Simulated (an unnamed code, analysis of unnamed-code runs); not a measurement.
# A defect in a sheet: As_O (site 2) in monolayer As2O3

We look for the structure, spin, formation energy and gap states of neutral As_O (site 2) in monolayer As2O3. Model: a cell of 60 host atoms with 1 O taken out and 1 As put in.

Method: plane-wave PAW DFT, PBE; supercells relaxed in a periodic cell with vacuum, the primitive cell and the final single points with the Coulomb interaction cut along the normal, in the unnamed code.

### 1. Set-up

The cell holds 60 atoms: 25 As and 35 O. Cell: a = 16.769 Å, b = 14.114 Å, c = 31.000 Å, α = 90.0°, β = 90.0°, γ = 90.0°. It derives from As2O3 (As2O3 monolayer (from P2_1/c)), repeated 2×3×1. Vacuum lies along c. Nearest the centre at fractional (0.353, 0.480, 0.534): As18 at 0.03 Å, As12 at 1.79 Å, As14 at 1.86 Å, O20 at 2.68 Å, O15 at 2.72 Å, O16 at 2.77 Å, O19 at 2.78 Å, O9 at 3.58 Å.

Structure file:

```xyz
60
Lattice="16.7689 0.0000 0.0000 0.0000 14.1141 0.0000 0.0000 0.0000 31.0000" Properties=species:S:1:pos:R:3
As    0.0700    0.0226   14.4338
As    7.6778    2.3749   16.5662
As    2.8907    4.4907   15.9815
As    4.8572    2.1383   15.0185
O     7.8301    3.0787   14.8779
O     8.3021    0.7263   16.1221
O     1.8423    4.4425   14.4778
O     5.9056    2.0901   16.5222
O     4.3704    3.8840   15.1155
O     3.3774    1.5317   15.8845
As    0.0700    4.7273   14.4338
As    7.6778    7.0796   16.5662
As    2.8907    9.1954   15.9815
As    4.8572    6.8430   15.0185
O     7.8301    7.7834   14.8779
O     8.3021    5.4310   16.1221
O     1.8423    9.1472   14.4778
As    5.9056    6.7948   16.5222
O     4.3704    8.5888   15.1155
O     3.3774    6.2364   15.8845
As    0.0700    9.4320   14.4338
As    7.6778   11.7843   16.5662
As    2.8907   13.9001   15.9815
As    4.8572   11.5477   15.0185
O     7.8301   12.4881   14.8779
O     8.3021   10.1357   16.1221
O     1.8423   13.8519   14.4778
O     5.9056   11.4995   16.5222
O     4.3704   13.2935   15.1155
O     3.3774   10.9411   15.8845
As    8.4544    0.0226   14.4338
As   16.0623    2.3749   16.5662
As   11.2751    4.4907   15.9815
As   13.2416    2.1383   15.0185
O    16.2146    3.0787   14.8779
O    16.6866    0.7263   16.1221
O    10.2267    4.4425   14.4778
O    14.2900    2.0901   16.5222
O    12.7548    3.8840   15.1155
O    11.7619    1.5317   15.8845
As    8.4544    4.7273   14.4338
As   16.0623    7.0796   16.5662
As   11.2751    9.1954   15.9815
As   13.2416    6.8430   15.0185
O    16.2146    7.7834   14.8779
O    16.6866    5.4310   16.1221
O    10.2267    9.1472   14.4778
O    14.2900    6.7948   16.5222
O    12.7548    8.5888   15.1155
O    11.7619    6.2364   15.8845
As    8.4544    9.4320   14.4338
As   16.0623   11.7843   16.5662
As   11.2751   13.9001   15.9815
As   13.2416   11.5477   15.0185
O    16.2146   12.4881   14.8779
O    16.6866   10.1357   16.1221
O    10.2267   13.8519   14.4778
O    14.2900   11.4995   16.5222
O    12.7548   13.2935   15.1155
O    11.7619   10.9411   15.8845
```

The cell's shortest repeat is 14.1 Å.

### 2. The perfect sheet

One layer is cut from the bulk crystal and relaxed, atoms and in-plane cell, with the Coulomb interaction cut along the normal so that the layer doesn't feel its images.

File cell/input.yaml:

```yaml
crystal:
  lattice:
    - [8.0131, 0.0, 0.0]
    - [0.0, 4.5717, 0.0]
    - [0.0, 0.0, 26.170307]
  atoms:
    - { symbol: As, position: [0.0, 0.0, 0.4585349] }
    - { symbol: As, position: [0.9240754, 0.5, 0.5414651] }
    - { symbol: As, position: [0.3400027, 0.95924, 0.5175331] }
    - { symbol: As, position: [0.5840727, 0.45924, 0.4824669] }
    - { symbol: O, position: [0.9312478, 0.65046, 0.477943] }
    - { symbol: O, position: [0.9928276, 0.15046, 0.522057] }
    - { symbol: O, position: [0.2181665, 0.94066, 0.4602838] }
    - { symbol: O, position: [0.7059089, 0.44066, 0.5397162] }
    - { symbol: O, position: [0.5253417, 0.83316, 0.4867045] }
    - { symbol: O, position: [0.3987336, 0.33316, 0.5132955] }
  periodic: [true, true, false]
basis:
  ecutwfc: 420
  xc_grid: 2
hamiltonian:
  xc: pbe
kpoints:
  mp_grid: { grid: [4, 7, 1] }
scf:
  occupations: { method: fermi_dirac, width: 0.02 }
  max_iter: 60
relax:
  f_tol: 0.005
  max_steps: 60
  cell: {}
output:
  forces: true
checkpoint:
  write: "../cell.run"
  compress: false
  write_wavefunctions: false
  write_every: 100000
```

Launch:

```
$ dft run input.yaml --threads 8 --pin off --max-ram 13189MiB --backend cpu --events-out ev --progress --plain --runs-dir out
```

Numbers of over 12 decimals in the logs are rounded to 6 here.

The log of the run:

```text
[... repeated set-up lines and file paths are left out, and long positions are rounded to six places ...]
Warning: crystal.periodic: the lattice vector that does not repeat stood 0.000° off the slab's normal, 26.170 Å along it as the deck builds it. [...]
crystal.periodic: the lattice vector that does not repeat stood 0.000° off the slab's normal, 26.170 Å along it as the deck builds it. [...]
Engine: dft, aarch64-unknown-linux-gnu
Pseudopotentials: kind: paw
Pseudopotential: As, paw, valence charge 15, recommended cutoff 420 eV (normal), As.paw
Pseudopotential: O, paw, valence charge 6, recommended cutoff 420 eV (normal), O.paw
Functional definition: PBE
  parameter kappa = 0.804
  parameter beta = 0.066725
  exchange = pbe_x(kappa = kappa, mu = beta*pi^2/3)
  correlation = pbe_c(beta = beta)
Crystal: 10 atoms, lattice volume = 1030.889 Å³
Basis set: ecut = 420 eV, 20215 PW (Γ), exchange–correlation on 108×64×384 points (8 copies of the dense FFT grid, shifted against one another)
Bands: 58, of which v1, the nominal top of the filled ones, is band 48 counted from 1 (47 counted from 0)
Symmetry: 2 space group operations
Space group: P21 (ITA 4), of the structure as read, at distance tolerance 1.0e-4 Å
k-points: 12 of 28 (time reversal used)
Non-local potential: As, projectors of the file, l = 0: 2, l = 1: 2, l = 2: 3, l = 3: 1
Non-local potential: O, projectors of the file, l = 0: 2, l = 1: 2, l = 2: 1
PAW form: soft (Blöchl's): semilocal exchange-correlation on the pseudo side does not see the compensation charge
PAW one-centre angular grid: As, 590 points (default); XC on 64 Gauss nodes
PAW one-centre angular grid: O, 110 points (default); XC on 64 Gauss nodes
Initial density: superposition of atomic densities (neutral atoms: chi_scale 0, normalization atom), corrected by the library's trained network
Initial wavefunctions: pseudopotential atomic-orbital guess
Functional: x = pbe(κ = 0.804, μ = 0.219515), c = pbe(β = 0.066725)
SCF iter   1: F=—  HF=-22825.992334 eV  |F-HF|=—  |Δ(HF+E_count)|=         —  Δρ=1.44e-3  dr2=1.78e-2  ethr=1.77e-3  ⟨swp⟩=9.9  Hψ=3276  notcnv=0  defer=1
preconditioner: auto → Resta (q_TF=auto, 1.837 Å⁻¹)  ε∞=1.5  [insulator: Δε(μ)=4.042 eV  Ē_g=12.410 eV  σ=0.020 eV  W_gap=1.00  n_scr=122 (ndim 8)  ℏωp=8.5 eV  f_vac=0.820  D(μ)=0.00/eV (n_scr^D=0)  ε∞_Penn≈1.5  vacuum switching on, ρ_ref=1.1e-2 e/Å³]
SCF iter   2: F=—  HF=-22825.992289 eV  |F-HF|=—  |Δ(HF+E_count)|=   4.48e-5  Δρ=8.64e-4  dr2=4.37e-3  ethr=1.86e-5  ⟨swp⟩=3.9  Hψ=1753  notcnv=0  defer=53
SCF iter   3: F=—  HF=-22825.993092 eV  |F-HF|=—  |Δ(HF+E_count)|=   8.03e-4  Δρ=4.10e-4  dr2=1.23e-3  ethr=4.55e-6  ⟨swp⟩=2.0  Hψ=1035  notcnv=0  defer=53
[...]
basis re-selected at this cell: Δ(F+E_penalty+E_count) = -8.191e-3 eV, ΔP = +0.015 N/m vs the last step (what re-selecting the basis moved, of the pressure what is left beyond the Pulay correction that the steps carried, after the strain that the cell walked [...]
SCF converged after 7 iterations
Free energy (F): -22826.273414 eV
Harris-Foulkes:  -22826.273414 eV  (|F-HF|=2.36e-9)
Internal energy: -22826.273414 eV  (E = F + TS)
E sigma→0 (E₀):  -22826.273414 eV
Fermi energy:    -4.199763 eV
--- Per-component energies (eV) ---
  E_band       = -2406.775936
  E_kinetic    = 1453.357510
  E_local      = -138162.812118  (includes V_loc(G=0)·N_el)
  E_nonlocal   = -2385.158277
  E_hartree    = 68427.537916
  E_xc         = -753.369481
  E_vxc        = -873.235472  (∫ρ·V_xc dr)
  E_paw        = -8293.914130  (= ΣΔE_a)
  E_vpaw       = 705.981708  (= ΣTr[D̂ρ^β])
  E_aug_tail   = 0.014619  (compensation charges beyond the density's cutoff)
  E_ewald      = 56888.070546
  E_smearing   = -0.000000  (= −TS)
  E_closure    = 0.000000  (closes the sum)
  Σ components = -22826.273414   (vs F -22826.273414, Δ=0.00e0)
--- Forces (eV/Å), atoms counted from 1 ---
  atom   1  As    -0.00004571     0.00121516     0.00145089
  atom   2  As     0.00004571     0.00121516    -0.00145089
  atom   3  As    -0.00120633    -0.00060158     0.00163038
  atom   4  As     0.00120633    -0.00060158    -0.00163038
  atom   5  O     -0.00123622    -0.00088106     0.00130943
  atom   6  O      0.00123622    -0.00088106    -0.00130943
  atom   7  O      0.00003357     0.00033245     0.00069067
  atom   8  O     -0.00003357     0.00033245    -0.00069067
  atom   9  O      0.00048950    -0.00006478    -0.00076000
  atom  10  O     -0.00048950    -0.00006478     0.00076000
  max |Σ_I F_I| component: 3.76e-7 eV/Å
--- 2D stress c σ (N/m, compression-positive) ---
        0.025231       0.000000       0.000000
        0.000000       0.009436       0.000000
        0.000000       0.000000       0.000000
  P = ½ c Tr σ = 0.0173 N/m
--- Relaxed structure (9 steps of the walk, 9 accepted, 2 SCFs on fresh bases) ---
  F+E_penalty+E_count = -22826.27341383 eV   max|allowed force component| = 1.630e-3 eV/Å   (the final SCF, on the basis selected at the relaxed cell)
  cell:  # Å, volume = 1110.0412 Å³
    - [8.384425, 2.5881753429687962e-17, 0]
    - [1.476627174932354e-17, 4.704703, 0]
    - [0, 0, 28.140618]
  atoms:
    - { symbol: As, position: [0.008348, 0.004799, 0.427102] }
    - { symbol: As, position: [0.915727, 0.504799, 0.502881] }
    - { symbol: As, position: [0.344766, 0.954508, 0.482102] }
    - { symbol: As, position: [0.579310, 0.454508, 0.447881] }
    - { symbol: O, position: [0.933891, 0.654381, 0.442886] }
    - { symbol: O, position: [0.990184, 0.154381, 0.487098] }
    - { symbol: O, position: [0.219723, 0.944264, 0.428666] }
    - { symbol: O, position: [0.704352, 0.444264, 0.501317] }
    - { symbol: O, position: [0.521254, 0.825567, 0.451327] }
    - { symbol: O, position: [0.402822, 0.325567, 0.478657] }
```

Wall time 2.6 min (8 threads of Arm Neoverse N1, shared host); peak memory 2.7 GiB; 20 min of CPU time.

The in-plane vectors went from 8.013 and 4.572 Å, as in the bulk, to 8.384 and 4.705 Å; the layer is 2.13 Å thick between its outer atoms.

### 3. Does the sheet stay flat and symmetric?

The defect-free supercell is relaxed from atoms displaced by 0.08 Å at random. A buckling or a charge-density wave of the sheet itself would otherwise be counted to the defect.

File pristine.relax/input.yaml:

```yaml
crystal:
  lattice:
    - [16.7688507333, 0.0, 0.0]
    - [0.0, 14.1141082557, 0.0]
    - [0.0, 0.0, 14.0]
  atoms:
    - { symbol: As, position: [0.0041739927, 0.0015996887, 0.4238403545] }
    - { symbol: As, position: [0.4578636973, 0.1682663554, 0.5761596455] }
    - { symbol: As, position: [0.1723827951, 0.3181694023, 0.5343931529] }
    - { symbol: As, position: [0.2896548949, 0.1515027357, 0.4656068471] }
[... 50 atom lines left out ...]
    - { symbol: O, position: [0.9669455592, 0.8847936443, 0.4555656388] }
    - { symbol: O, position: [0.9950921308, 0.7181269776, 0.5444343612] }
    - { symbol: O, position: [0.6098615629, 0.9814214834, 0.4269835322] }
    - { symbol: O, position: [0.8521761271, 0.8147548167, 0.5730164678] }
    - { symbol: O, position: [0.7606269005, 0.9418557813, 0.4725325835] }
    - { symbol: O, position: [0.7014107895, 0.7751891146, 0.5274674165] }
basis:
  ecutwfc: 420
  xc_grid: 2
hamiltonian:
  xc: pbe
kpoints:
  mp_grid: { grid: [1, 1, 1] }
scf:
  occupations: { method: fermi_dirac, width: 0.01 }
  max_iter: 60
output:
  forces: true
relax:
  f_tol: 0.015
  max_steps: 100
  random_displacement: { amplitude: 0.08, seed: 5616 }
```

The log of the run:

```text
[...]
Crystal: 60 atoms, lattice volume = 3313.483 Å³
Basis set: ecut = 420 eV, 64853 PW (Γ), exchange–correlation on 240×192×192 points (8 copies of the dense FFT grid, shifted against one another)
Bands: 348, of which v1, the nominal top of the filled ones, is band 288 counted from 1 (287 counted from 0)
Symmetry: 1 space group operations
k-points: 1
[...]
SCF iter   1: F=—  HF=-136954.650783 eV  |F-HF|=—  |Δ(HF+E_count)|=         —  Δρ=2.10e-3  dr2=1.45e-1  ethr=1.77e-3  ⟨swp⟩=6.0  Hψ=1252  notcnv=0  defer=26
[...]
SCF iter   7: F=-136954.645380 eV  HF=-136954.645378 eV  |F-HF|=1.95e-6  |Δ(HF+E_count)|=   1.28e-5  Δρ=1.25e-5  dr2=3.94e-6  ethr=9.77e-10  ⟨swp⟩=4.0  Hψ=1043  notcnv=0
SCF 1 converged in 7 iterations: F = -136954.645380 eV  dr2 = 3.94e-6
[...]
- { symbol: O, position: [0.109742, 0.311082, 0.427723] }
    - { symbol: O, position: [0.352253, 0.143555, 0.571223] }
    - { symbol: O, position: [0.260772, 0.273272, 0.473146] }
    - { symbol: O, position: [0.201086, 0.106566, 0.526021] }
    - { symbol: As, position: [0.004845, 0.336256, 0.423933] }
    - { symbol: As, position: [0.457066, 0.503822, 0.575455] }
    - { symbol: As, position: [0.172424, 0.649711, 0.534261] }
    - { symbol: As, position: [0.289487, 0.482974, 0.464683] }
    - { symbol: O, position: [0.463061, 0.556064, 0.455691] }
    - { symbol: O, position: [0.498803, 0.389350, 0.543226] }
[...]
- { symbol: As, position: [0.505072, 0.670421, 0.423425] }
    - { symbol: As, position: [0.957110, 0.836051, 0.575669] }
    - { symbol: As, position: [0.672541, 0.982842, 0.534912] }
    - { symbol: As, position: [0.789410, 0.816264, 0.464862] }
[...]
- { symbol: O, position: [0.609903, 0.976718, 0.427625] }
    - { symbol: O, position: [0.852251, 0.810642, 0.571981] }
    - { symbol: O, position: [0.760967, 0.939998, 0.473405] }
    - { symbol: O, position: [0.701109, 0.773500, 0.526646] }
[key lines of the parts left out:]
SCF converged after 8 iterations
Free energy (F): -136957.595199 eV
Fermi energy:    -0.909308 eV
```

Elapsed: 2.3 min, on 8 threads; peak memory 3.4 GiB; 17 min of CPU time.

At the zone centre alone the symmetric supercell lies within 1 meV an atom of the primitive cell's dense mesh.

It ends 0.005 eV below the symmetric cell, so the symmetric sheet is kept as the host.

### 4. Band edges against the vacuum level

With the interaction cut along the normal, the potential far from the sheet is the zero of energy, so band edges and defect states of different cells share one scale, as long as a cell has no dipole along the normal.

File host/input.yaml:

```yaml
crystal:
  lattice:
    - [8.3844253667, 0.0, 0.0]
    - [0.0, 4.7047027519, 0.0]
    - [0.0, 0.0, 31.0]
  atoms:
    - { symbol: As, position: [0.0083479854, 0.0047990662, 0.4656053214] }
    - { symbol: As, position: [0.9157273946, 0.5047990662, 0.5343946786] }
    - { symbol: As, position: [0.3447655902, 0.954508207, 0.5155323917] }
    - { symbol: As, position: [0.5793097898, 0.454508207, 0.4844676083] }
    - { symbol: O, position: [0.9338911184, 0.6543809328, 0.4799328691] }
    - { symbol: O, position: [0.9901842616, 0.1543809328, 0.5200671309] }
    - { symbol: O, position: [0.2197231257, 0.9442644501, 0.467024821] }
    - { symbol: O, position: [0.7043522543, 0.4442644501, 0.532975179] }
    - { symbol: O, position: [0.5212538009, 0.8255673438, 0.4875953603] }
    - { symbol: O, position: [0.4028215791, 0.3255673438, 0.5124046397] }
  periodic: [true, true, false]
basis:
  ecutwfc: 420
  xc_grid: 2
hamiltonian:
  xc: pbe
kpoints:
  mp_grid: { grid: [2, 3, 1] }
  band_path: { path: [VBM, CBM], npoints: 1 }
scf:
  occupations: { method: fixed }
  max_iter: 60
output:
  forces: true
  eigenvalues: true
  write_potential: true
  volumetric_format: npy
```

The log of the run:

```text
[...]
Crystal: 10 atoms, lattice volume = 1222.833 Å³
Basis set: ecut = 420 eV, 23829 PW (Γ), exchange–correlation on 120×64×432 points (8 copies of the dense FFT grid, shifted against one another)
Bands: 58, of which v1, the nominal top of the filled ones, is band 48 counted from 1 (47 counted from 0)
Symmetry: 2 space group operations
[...]
k-points: 4 of 6 (time reversal used)
[...]
SCF iter   1: F=—  HF=-22826.262842 eV  |F-HF|=—  |Δ(HF+E_count)|=         —  Δρ=1.26e-3  dr2=1.48e-2  ethr=1.77e-3  ⟨swp⟩=5.2  Hψ=876  notcnv=0  defer=29
[...]
SCF iter   9: F=-22826.264739 eV  HF=-22826.264739 eV  |F-HF|=4.09e-8  |Δ(HF+E_count)|=   4.49e-8  Δρ=6.80e-7  dr2=3.68e-9  ethr=1.04e-10  ⟨swp⟩=10.5  Hψ=1550  notcnv=0
SCF 1 converged in 9 iterations: F = -22826.264739 eV  dr2 = 3.68e-9
[...]
NSCF: frozen V_eff on 16 k-points
[...]
WARN: The output density's exchange-correlation potential varies sharply where the density is thin. Do not read a vacuum level from v_tot or v_xc, or from such a field of the output density. [...]
SCF converged after 9 iterations
Free energy (F): -22826.264739 eV
[...]
Internal energy: -22826.264739 eV  (E = F + TS)
E sigma→0 (E₀):  -22826.264739 eV
Fermi energy:    -6.186417 eV
[...]
--- Forces (eV/Å), atoms counted from 1 ---
  atom   1  As     0.00134957    -0.00196486     0.00247865
  atom   2  As    -0.00134957    -0.00196486    -0.00247865
  atom   3  As     0.00452613     0.01258867    -0.00025543
  atom   4  As    -0.00452613     0.01258867     0.00025543
  atom   5  O     -0.00571378     0.00257995     0.00648692
  atom   6  O      0.00571378     0.00257995    -0.00648692
  atom   7  O      0.00083143    -0.00055135     0.00171835
  atom   8  O     -0.00083143    -0.00055135    -0.00171835
  atom   9  O     -0.00561913    -0.01265120     0.00601560
  atom  10  O      0.00561913    -0.01265120    -0.00601560
  max |Σ_I F_I| component: 2.44e-6 eV/Å
--- Band table (eV) ---
[...]
[... further k-points left out ...]
  ° read free of the cell's end (the report's vacuum.weakly_bound_levels)
```

Run time: 61 s. Hardware: 8 threads; peak memory 3.2 GiB; 7.9 min of CPU time.

Reading the cycles: dr2 is the Hartree energy of the density residual (eV), the measure of convergence; HF is the Harris–Foulkes estimate of the energy, which meets the free energy F at convergence.

The band edges were searched for over the zone, on the density of this mesh. The valence top lies 6.19 eV and the conduction bottom 2.21 eV below the vacuum level: a gap of 3.98 eV.

(Continued in part 2 of 3.)

[Logs are printed without paths, hosts, clocks, repeated set-up lines and the standing remarks that a program may print on its own settings, such as how far it seeks lower states.]

[Hosts, paths, dates, database ids (printed as entryN), source tags and the programs' standing remarks are cut or masked in the printed files.]

[Maps of the electrostatic potential energy from the unnamed code leave out the sawtooth potential of an applied field or a dipole correction, so their vacuum need not be flat.]
